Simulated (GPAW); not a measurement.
Computed results, one entry a study.

### PbF2 (Fluorocronite): optical spectrum from first principles

The structure is cubic, space group Fm-3m (No. 225). The conventional cell has a = 5.927 Å, b = 5.927 Å, c = 5.927 Å, α = 90.00°, β = 90.00°, γ = 90.00°. Nearest to Pb lie 8 F at 2.57 Å. Nearest to F lie 4 Pb at 2.57 Å. Farther neighbours and most contacts between anions are not listed.

| Property | Result |
| --- | --- |
| method | DFT, PBE, plane-wave PAW (GPAW data sets), scalar-relativistic, RPA, optical limit (and 1 further level or step) |
| program | GPAW 26.7.0 |
| settings of one run | response mesh 9×9×9, line width 0.15 eV, local field cutoff 50 eV, cutoff 500 eV, RPA kernel |
| cost | 2 runs, 1.8 min in all on 1 thread of Arm Neoverse V1, shared host (the runs of this entry) |
| notes | The database entry behind the starting cell differs from later determinations by our own check (0.1 to 0.3 % short, probably kX units). In this version of GPAW the matrix elements of the optical limit are incomplete, which can lower ε − 1 by up to a tenth where first-row anions or d states rule, and shift it by more in d metals. Excitons and phonon-assisted transitions are missing; PBE gaps are as a rule too small, which pulls the onset down and ε∞ up, while the missing spin-orbit coupling works the other way with such heavy atoms. Distinct maxima of Im ε, read by a parabola through the highest points, lie at 5.66 eV (3.7), 6.92 eV (4.4), 8.03 eV (5.6) and 9.46 eV (3.6). |
| electronic dielectric constant ε∞, mean over x, y and z (by symmetry where fewer were run) (RPA) | 3.19 |
| main peak of Im epsilon, first axis | 8.03 eV |

At this level (PBE, RPA) PbF2 has ε∞ = 3.19 and n = 1.79 at 1550 nm, and Im ε peaks at 8.0 eV. On the mesh the gap is 4.38 eV and the least direct gap 4.56 eV, so on this mesh the band edges lie at different points.

[Hosts, paths, dates, database ids (printed as entryN), source tags and the programs' standing remarks are cut or masked in the printed files.]
